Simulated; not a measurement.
**HgSe (F-43m): Grüneisen parameters**

Aim: how the phonons of HgSe (F-43m) shift with volume, and the thermal expansion that follows.

Program: an electronic-structure code. Level of theory: DFT PBEsol, scalar-relativistic, plane waves, PAW; PAW set soft_1. Results are calculated unless marked as measured.

This is a report of a sequence of runs, with most program output left out.

**1. The starting structure**

Symmetry: F-43m, No. 216, cubic system. Conventional cell: a = 6.133 Å, b = 6.133 Å, c = 6.133 Å, α = 90.00°, β = 90.00°, γ = 90.00°. Nearest to Hg lie 4 Se at 2.66 Å. Nearest to Se lie 4 Hg at 2.66 Å. Farther neighbours and most contacts between anions are not listed.

As a file:

```cif
data_structure
_symmetry_space_group_name_H-M 'F-43m'
_symmetry_Int_Tables_number 216
_cell_length_a 6.1326
_cell_length_b 6.1326
_cell_length_c 6.1326
_cell_angle_alpha 90.000
_cell_angle_beta 90.000
_cell_angle_gamma 90.000
_cell_volume 230.64
loop_
_atom_site_label
_atom_site_type_symbol
_atom_site_symmetry_multiplicity
_atom_site_Wyckoff_symbol
_atom_site_fract_x
_atom_site_fract_y
_atom_site_fract_z
_atom_site_occupancy
Hg1 Hg 4 a 0.00000 0.00000 0.00000 1
Se1 Se 4 d 0.25000 0.25000 0.75000 1
```

**2. Phonons on a q mesh**

The cell comes from relaxations at this level that are not shown. Stability and thermal properties need the whole zone. Linear response on a 4×4×4 q mesh gives force constants as far as a supercell of that size would.

The input, input.yaml:

```yaml
crystal:
  lattice:
    - [0.0, 3.0663156593, 3.0663156593]
    - [3.0663156593, 0.0, 3.0663156593]
    - [3.0663156593, 3.0663156593, 0.0]
  atoms:
    - { symbol: Hg, position: [0.0, 0.0, 0.0] }
    - { symbol: Se, position: [0.25, 0.25, 0.25] }
kpoints:
  mp_grid: { grid: [12, 12, 12] }
hamiltonian:
  xc: pbesol
  pseudopotentials: { kind: paw, paw: { folder: soft_1 }, xc_functional: pbe }
scf:
  occupations: { method: methfessel_paxton, width: 0.2 }
output:
  eigenvalues: true
phonons:
  method: dfpt
  qmesh: [4, 4, 4]
  temperatures: { t_max: 1000, t_step: 50 }
  qpath:
    path:
      - [[0.0, 0.0, 0.0], [-0.5, -0.5, 0.0], [-0.375, -0.375, 0.25]]
      - [[-0.375, 0.0, 0.375], [0.0, 0.0, 0.0], [0.0, 0.0, 0.5], [-0.5, -0.25, 0.25], [-0.5, -0.5, 0.0]]
    npoints: 10
```

Run with:

```bash
> dft run input.yaml --threads 4 --pin off --max-ram 10240MiB --backend cpu --events-out ev --progress --plain --runs-dir out
```

Run time: 8.7 min. Hardware: 4 threads of Arm Neoverse V1, shared host; peak memory 4.3 GiB; 34 min of CPU time.

This step gave:

```
volume per atom                                            : 28.83 Å³
gap on the k-mesh                                          : 0 eV
sum-rule residual before enforcement                       : 2.53e-5 eV/Å²
lowest frequency on the path                               : 0 cm⁻¹
point group                                                : -43m
highest frequency on the path or at a solved wavevector    : 178.1 cm⁻¹
mean frequency                                             : 101.4 cm⁻¹
Debye temperature (second moment)                          : 221 K
logarithmic mean frequency                                 : 75.5 cm⁻¹
highest optical mode at the zone centre (no LO-TO term)    : 124.2 cm⁻¹
lowest optical zone-centre mode                            : 124.2 cm⁻¹
lowest mode on the q mesh (acoustic modes at Γ apart)      : 17.84 cm⁻¹
zero-point energy per atom                                 : 18.86 meV
heat capacity at 300 K                                     : 24.29 J/(mol atoms K)
vibrational entropy at 300 K                               : 50.60 J/(mol atoms K)
edges of the widest gap between branches, on path and mesh : 96, 124.1 cm⁻¹
```

Frequencies (cm⁻¹) solved at each irreducible wavevector; negative means imaginary. Frequencies by wavevector, by row:

```csv
q in reciprocal lattice units,star,mode 1,mode 2,mode 3,mode 4,mode 5,mode 6
0 0 0,1,0,0,0,124.2,124.2,124.2
0 0 0.25,8,19.4,19.4,64.9,137.7,137.7,167.1
0 0 -0.5,4,21.3,21.3,85.7,146.6,146.6,175.6
0 0.25 0.25,6,24.4,24.4,67.8,149.6,149.6,164.1
0 0.25 -0.5,24,22.1,29.6,85.9,157.7,159.1,174.8
0 0.25 -0.25,12,22.4,31.5,79.9,148.7,158.7,174.1
0 -0.5 -0.5,3,17.8,17.8,96,165.8,166.1,166.1
0.25 -0.5 -0.25,6,23.6,31.4,89.5,159.1,169.2,175.7
```

Symmetry leaves 8 wavevectors to solve. The lowest mode among them, the acoustic zeros apart, lies at q = (0, -0.5, -0.5) and is real, 17.8 cm⁻¹.

**3. Relaxing at another volume, volume ratio 0.97**

The volume is scaled by 0.97 and held; symmetry leaves nothing to relax, so this is a single point. The modes can then be followed against volume.

input.yaml, the sections that differ from step 2:

```yaml
crystal:
  lattice:
    - [0.0, 3.0353406561, 3.0353406561]
    - [3.0353406561, 0.0, 3.0353406561]
    - [3.0353406561, 3.0353406561, 0.0]
  atoms:
    - { symbol: Hg, position: [0.0, 0.0, 0.0] }
    - { symbol: Se, position: [0.25, 0.25, 0.25] }
output:
  forces: true
  stress: true
  eigenvalues: true
# kpoints, hamiltonian, scf: as in step 2
# phonons: removed
```

Wall time 2.3 s (4 threads); peak memory 0.42 GiB; 8.2 s of CPU time.

Numbers from this step:

| Property | Result |
| --- | --- |
| pressure | 1.699 GPa |
| volume per atom | 27.97 Å³ |

The run ends at a pressure of 1.70 GPa.

**4. Phonons at the other volume, volume ratio 0.97**

The phonons are repeated at this volume on the same k and q meshes.

input.yaml, as its differences from that of step 3:

```diff
@@ -16,4 +16,11 @@
 output:
-  forces: true
-  stress: true
   eigenvalues: true
+phonons:
+  method: dfpt
+  qmesh: [4, 4, 4]
+  temperatures: { t_max: 1000, t_step: 50 }
+  qpath:
+    path:
+      - [[0.0, 0.0, 0.0], [-0.5, -0.5, 0.0], [-0.375, -0.375, 0.25]]
+      - [[-0.375, 0.0, 0.375], [0.0, 0.0, 0.0], [0.0, 0.0, 0.5], [-0.5, -0.25, 0.25], [-0.5, -0.5, 0.0]]
+    npoints: 10
```

The job ended after 8.3 min (4 threads; peak memory 4.2 GiB).

This step gave:

```
sum-rule residual before enforcement                       : 7.88e-5 eV/Å²
highest frequency on the path or at a solved wavevector    : 188 cm⁻¹
mean frequency                                             : 105.7 cm⁻¹
Debye temperature (second moment)                          : 233 K
logarithmic mean frequency                                 : 75.1 cm⁻¹
highest optical mode at the zone centre (no LO-TO term)    : 133.5 cm⁻¹
lowest optical zone-centre mode                            : 133.5 cm⁻¹
lowest mode on the q mesh (acoustic modes at Γ apart)      : 10.05 cm⁻¹
zero-point energy per atom                                 : 19.66 meV
heat capacity at 300 K                                     : 24.21 J/(mol atoms K)
vibrational entropy at 300 K                               : 50.78 J/(mol atoms K)
edges of the widest gap between branches, on path and mesh : 100.1, 133.5 cm⁻¹
```

Frequencies (cm⁻¹) solved at each irreducible wavevector; negative means imaginary. Frequencies by wavevector, by row:

```csv
q in reciprocal lattice units,star,mode 1,mode 2,mode 3,mode 4,mode 5,mode 6
0 0 0,1,0,0,0,133.5,133.5,133.5
0 0 0.25,8,17.5,17.5,67,147.3,147.3,175.5
0 0 -0.5,4,17.9,17.9,88.1,156.4,156.4,184.9
0 0.25 0.25,6,22,22,70.9,159.3,159.3,172.1
0 0.25 -0.5,24,18,27.6,89.5,167.6,167.9,184.4
0 0.25 -0.25,12,19.7,30,83,158.5,167.7,183.5
0 -0.5 -0.5,3,10.1,10.1,100.1,174.2,176.1,176.1
0.25 -0.5 -0.25,6,20.4,29.1,93.6,167.4,179.3,185.6
```

The highest optical mode at the zone centre (no LO-TO term) is 133.5 cm⁻¹, +9.3 cm⁻¹ against the base run.

**5. Relaxing at another volume, volume ratio 1.03**

The volume is scaled by 1.03 and held; symmetry leaves nothing to relax, so this is a single point. The modes can then be followed against volume.

input.yaml, the sections that differ from step 4:

```yaml
crystal:
  lattice:
    - [0.0, 3.0966771948, 3.0966771948]
    - [3.0966771948, 0.0, 3.0966771948]
    - [3.0966771948, 3.0966771948, 0.0]
  atoms:
    - { symbol: Hg, position: [0.0, 0.0, 0.0] }
    - { symbol: Se, position: [0.25, 0.25, 0.25] }
output:
  forces: true
  stress: true
  eigenvalues: true
# kpoints, hamiltonian, scf: as in step 4
# phonons: removed
```

It took 2.4 s on 4 threads; peak memory 0.43 GiB; 8.6 s of CPU time.

This step gave:

```yaml
pressure: -1.417 GPa
volume_per_atom: 29.70 Å³
```

The run ends at a pressure of -1.42 GPa.

**6. Phonons at the other volume, volume ratio 1.03**

input.yaml, as its differences from that of step 5:

```diff
@@ -16,4 +16,11 @@
 output:
-  forces: true
-  stress: true
   eigenvalues: true
+phonons:
+  method: dfpt
+  qmesh: [4, 4, 4]
+  temperatures: { t_max: 1000, t_step: 50 }
+  qpath:
+    path:
+      - [[0.0, 0.0, 0.0], [-0.5, -0.5, 0.0], [-0.375, -0.375, 0.25]]
+      - [[-0.375, 0.0, 0.375], [0.0, 0.0, 0.0], [0.0, 0.0, 0.5], [-0.5, -0.25, 0.25], [-0.5, -0.5, 0.0]]
+    npoints: 10
```

Elapsed: 8.6 min, on 4 threads; peak memory 4.4 GiB.

Numbers from this step:

| Quantity | Value |
| --- | --- |
| sum-rule residual before enforcement | 4.06e-5 eV/Å² |
| highest frequency on the path or at a solved wavevector | 168.9 cm⁻¹ |
| mean frequency | 97 cm⁻¹ |
| Debye temperature (second moment) | 209 K |
| logarithmic mean frequency | 74.6 cm⁻¹ |
| highest optical mode at the zone centre (no LO-TO term) | 115.3 cm⁻¹ |
| lowest optical zone-centre mode | 115.3 cm⁻¹ |
| lowest mode on the q mesh (acoustic modes at Γ apart) | 20.65 cm⁻¹ |
| zero-point energy per atom | 18.04 meV |
| heat capacity at 300 K | 24.35 J/(mol atoms K) |
| vibrational entropy at 300 K | 50.90 J/(mol atoms K) |
| edges of the widest gap between branches, on path and mesh | 92.2, 115.3 cm⁻¹ |

Frequencies (cm⁻¹) solved at each irreducible wavevector; negative means imaginary. Frequencies by wavevector, by row:

```csv
q in reciprocal lattice units,star,mode 1,mode 2,mode 3,mode 4,mode 5,mode 6
0 0 0,1,0,0,0,115.3,115.3,115.3
0 0 0.25,8,20.6,20.6,62.8,128.6,128.6,159.2
0 0 -0.5,4,23.6,23.6,83.3,137.5,137.5,167
0 0.25 0.25,6,25.9,25.9,64.8,140.4,140.4,156.7
0 0.25 -0.5,24,24.6,30.7,82.5,148.4,150.9,165.9
0 0.25 -0.25,12,24.2,32.2,76.9,139.5,150.3,165.4
0 -0.5 -0.5,3,21.8,21.8,92.2,156.7,156.7,157.8
0.25 -0.5 -0.25,6,25.5,32.6,85.7,151.3,159.9,166.5
```

The highest optical mode at the zone centre (no LO-TO term) is 115.3 cm⁻¹, -8.9 cm⁻¹ against the base run.

**7. Grüneisen parameters**

The Grüneisen parameter of a mode is minus the logarithmic change of its frequency with volume, −d ln ω / d ln V; weighted by heat capacity it gives the expansion.

Numbers from this step:

```yaml
bulk_modulus: 51.9 GPa
```

The phonon branches at the labelled points (cm⁻¹):

```csv
point,branch 1,branch 2,branch 3,branch 4,branch 5,branch 6
Γ,0,0,0,124,124,124
halfway,24,24,68,150,150,164
X,18,18,96,166,166,166
halfway,20,22,94,163,165,172
U,23,23,91,162,162,177
jump to K,23,23,91,162,162,177
halfway,18,35,69,141,152,168
Γ,0,0,0,124,124,124
halfway,19,19,65,138,138,167
L,21,21,86,147,147,176
halfway,23,28,85,155,158,176
W,24,31,90,159,169,176
halfway,21,26,93,161,168,173
X,18,18,96,166,166,166
```

The same for volume x 0.97:

```csv
point,branch 1,branch 2,branch 3,branch 4,branch 5,branch 6
Γ,0,0,0,134,134,134
X,10,10,100,174,176,176
U,18,20,95,170,172,187
K,18,20,95,170,172,187
Γ,0,0,0,134,134,134
L,18,18,88,156,156,185
W,20,29,94,167,179,186
X,10,10,100,174,176,176
```

The same for volume x 1.03:

```csv
point,branch 1,branch 2,branch 3,branch 4,branch 5,branch 6
Γ,0,0,0,115,115,115
X,22,22,92,157,157,158
U,25,25,87,152,154,168
K,25,25,87,152,154,168
Γ,0,0,0,115,115,115
L,24,24,83,138,138,167
W,26,33,86,151,160,166
X,22,22,92,157,157,158
```

Mode Grueneisen parameter -dln(w)/dln(V), modes matched by rank; at Γ the acoustic branches take the value of a neighbouring point of the path. Mode grüneisen parameters along the path, in :

```csv
point,branch 1,branch 2,branch 3,branch 4,branch 5,branch 6
Γ,-2.38,-2.38,1.49,2.44,2.44,2.44
halfway,-2.72,-2.72,1.50,2.10,2.10,1.56
X,-12.74,-12.74,1.37,1.76,1.94,1.83
halfway,-9.13,-5.75,1.38,1.71,1.95,1.83
U,-5.16,-3.98,1.39,1.84,1.82,1.81
jump to K,-5.16,-3.98,1.39,1.84,1.82,1.81
halfway,-3.72,-0.63,1.18,2.22,2.00,1.66
Γ,-5.82,-2.14,1.03,2.44,2.44,2.44
halfway,-2.80,-2.80,1.08,2.26,2.26,1.62
L,-4.61,-4.61,0.93,2.15,2.15,1.70
halfway,-3.41,-2.40,1.29,1.97,1.88,1.76
W,-3.72,-1.84,1.47,1.68,1.91,1.81
halfway,-6.11,-3.84,1.42,1.73,1.92,1.81
X,-12.74,-12.74,1.37,1.76,1.94,1.83
```

(dS/dlnV)/C_V. The thermodynamic Grueneisen parameter by temperature:

```csv
temperature (K),thermodynamic Grueneisen parameter
50,-1.21
100,-0.265
150,-0.052
200,0.024
250,0.06
300,0.08
350,0.092
400,0.1
450,0.105
500,0.109
550,0.111
600,0.114
650,0.115
700,0.117
750,0.117
800,0.118
850,0.119
900,0.12
950,0.12
1000,0.121
```

Gamma C_V/(B V) at the static volume. The volume expansion by temperature:

```csv
temperature (K),volume expansion (1e-6/K)
50,-18.1
100,-5.92
150,-1.29
200,0.63
250,1.61
300,2.16
350,2.5
400,2.72
450,2.87
500,2.98
550,3.05
600,3.12
650,3.16
700,3.22
750,3.24
800,3.25
850,3.27
900,3.31
950,3.31
1000,3.33
```

**8. Outcome**

| Item | Value |
| --- | --- |
| bulk modulus | 51.9 GPa |
| thermodynamic Grüneisen parameter at 300 K | 0.08 |
| volume expansion at 300 K, estimated | 2.16 × 10⁻⁶ K⁻¹ |

In words: By this estimate the volume grows by 2.16 × 10⁻⁶ per kelvin at 300 K. The highest optical mode at Γ goes from 133 to 115 cm⁻¹ as the cell grows, a Grüneisen parameter of 2.44. Mode parameters on the path run from -13 to 2.4, with a median of 1.5. Modes with negative values stiffen as the cell grows and pull against the expansion. Branches are matched by rank, so values near crossings are rough. The expansion is the Grüneisen estimate at the static volume, with the static bulk modulus. Where the functional closes the gap at Γ, the partly filled states at that one point of a Γ-centred mesh soften the zone-centre modes by up to a few per cent. With no gap, or one that is small against the smearing, the frequencies hang on the k mesh and the smearing, most of all near Kohn anomalies. A semilocal functional can close a gap that the real compound would have, so the metallic treatment may be an artefact of the level. Spin-orbit coupling is left out, which can matter for the heavy elements here. The PAW files were made for PBE and serve the other functionals too.

[Logs are printed without paths, hosts, clocks, repeated set-up lines and the standing remarks that a program may print on its own settings, such as how far it seeks lower states.]

[Hosts, paths, dates, database ids (printed as entryN), source tags and the programs' standing remarks are cut or masked in the printed files.]
